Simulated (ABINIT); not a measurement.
Planning a run of ABINIT 10.8.3.22 (patched build) on BN (R3m). The input:

```
acell 3*1.0 Angstrom
rprim 
  1.251121783212 0.722335498301 3.372934403305
  -1.251121783212 0.722335498301 3.372934403305
  -0.000000000000 -1.444670996678 3.372934403289
ntypat 2
znucl 5 7
natom 2
typat 1 2
xred 
  0.999671200000 0.999671200000 0.999671200000
  0.332761800000 0.332761800000 0.332761800000
pp_dirpath "pseudos"
pseudos "B.upf, N.upf"
ecut 36
ngkpt 6 6 6
nshiftk 1
shiftk 0 0 0
kptopt 1
chksymbreak 0
istwfk *1
occopt 1
irdwfk 1
optdriver 3
nband 23
ecuteps 2.6
inclvkb 2
awtr 1
symchi 1
gwcalctyp 1
nfreqre 0
nfreqim 8
gwrpacorr 1
indata_prefix "in"
outdata_prefix "out"
tmpdata_prefix "tmp"
```

```sh
abinit run.abi > log
```

**Question.** Estimate wall time and host memory on 1 MPI rank of Arm Neoverse V2, shared host.

It took 44 s; on shared hardware allow 22 s to 89 s. Peak host memory was 0.23 GiB.

[Paths, hosts, dates, memory and timing lines, banners, echoed tables and standing remarks are left out of the program output.]

[Logs are printed without paths, hosts, clocks, repeated set-up lines and the standing remarks that a program may print on its own settings, such as how far it seeks lower states.]

[Runs of the session that timed out or met a known fault of the program may be left out.]

[Hosts, paths, dates, database ids (printed as entryN), source tags and the programs' standing remarks are cut or masked in the printed files.]

[G0W0 gaps are taken among the corrected bands and points alone; a level outside them can change the order at an edge.]

[Where the unnamed code stands beside ABINIT at settings called matched, ABINIT's density can come from a denser mesh and the files from another edition; pairs whose starting gaps differed by over 0.03 eV were left out, so agreement reads better than it is.]
